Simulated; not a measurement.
**What do other settings change for liquid Li2CO3 at 1100 K (120 atoms)?**

Density of this cell: 1.79 g/cm³. The cell holds 120 atoms: 20 C, 60 O and 40 Li. Its edges and angles: a = 11.105 Å, b = 11.105 Å, c = 11.105 Å, α = 90.0°, β = 90.0°, γ = 90.0°. 40 Li+, 20 CO3 2- placed at random, at 1.79 g/cm³; overlaps pushed apart, then 10 ps at 1500 K with harmonic planar carbonate ions with charges +1 on C and -1 on O; Joung-Cheatham ions (J. Phys. Chem. B 112, 9020 (2008)); charges of ions scaled by 0.8. Snapshot after 20 ps at 1100 K and fixed volume. The starting density is a measured one.

Geometry: as built.

Reference run: Kohn-Sham DFT, PBE, PAW (set soft_2), plane waves, cutoff 420 eV, Γ point, fixed occupations.

| Property | Result |
| --- | --- |
| r.m.s. force component | 2.263 eV/Å |
| pressure | 7.261 GPa |
| gap (highest filled to lowest empty level) | 2.948 eV |
| SCF cycles | 10 |
| time | 39 s on 4 threads of Arm Neoverse V1, shared host |

Q: Estimate how much each variant changes the results, and its time and memory.
- support functions low
- functional PBEsol
- support functions medium
- functional HSE06
- accuracy high
- cutoff 250 eV
- basis.ecutwfc = "33.1 Ry", scf.convergence.dr2_threshold = 1e-09, scf.occupations.method = "cold" and scf.occupations.width = 0.3

Each row is set against the plane-wave reference (Kohn-Sham DFT, PBE, PAW (set soft_2), plane waves; r.m.s. force component 2.26 eV/Å). Energies are set beside the reference only for runs with its functional, potentials and electron count. The program adds a Pulay correction for the finite basis to its stress, so pressure follows the cutoff otherwise than in a code without one. Times are for 4 threads of Arm Neoverse V1, shared host. The reference's time includes ELF and grids, which some other runs skip.

```csv
run,"Δ force, r.m.s. (meV/Å)",share of r.m.s. force (%),Δ energy (meV/atom),Δ pressure (GPa),Δ gap (eV),cycles,time,host memory (GiB)
reference,-,-,-,-,-,10,39 s,1.8
support functions low,5.76,0.255,-4.79,-0.0274,0.0019,13,3.9 min,3.0
functional PBEsol,112,4.93,-,-2.02,-0.0526,11,52 s,1.8
support functions medium,5.67,0.250,-4.80,-0.0364,0.0012,15,6.7 min,4.5
functional HSE06,421,18.6,-,-3.86,1.75,18,9.4 min,4.5
accuracy high,0.012,5.0e-4,0,0,0,12,32 s,2.0
cutoff 250 eV,247,10.9,1109,-0.104,-0.0362,11,16 s,1.0
"basis.ecutwfc = "33.1 Ry", scf.convergence.dr2_threshold = 1e-09, scf.occupations.method = "cold" and scf.occupations.width = 0.3",1.18,0.0523,-2.41,-0.0092,4.0e-4,13,35 s,2.0
```

Among the changes of functional, dispersion, potentials or spin set against this reference, functional HSE06 moves the forces most, by 421 meV/Å r.m.s. (19 %). Among numerical settings the force difference runs from 0.012 meV/Å (accuracy high) to 247 meV/Å (cutoff 250 eV). At 120 atoms the fastest of the runs at a preset level, support functions low, takes roughly 5.9 times the time of plane waves (whose run also made extra analyses, so the like-for-like ratio is larger), in 13 SCF cycles against 10. Differences between support functions and plane waves include what basis error the plane-wave run still has. The gap changes by +1.75 eV with HSE06. 

[Logs are printed without paths, hosts, clocks, repeated set-up lines and the standing remarks that a program may print on its own settings, such as how far it seeks lower states.]

[Hosts, paths, dates, database ids (printed as entryN), source tags and the programs' standing remarks are cut or masked in the printed files.]
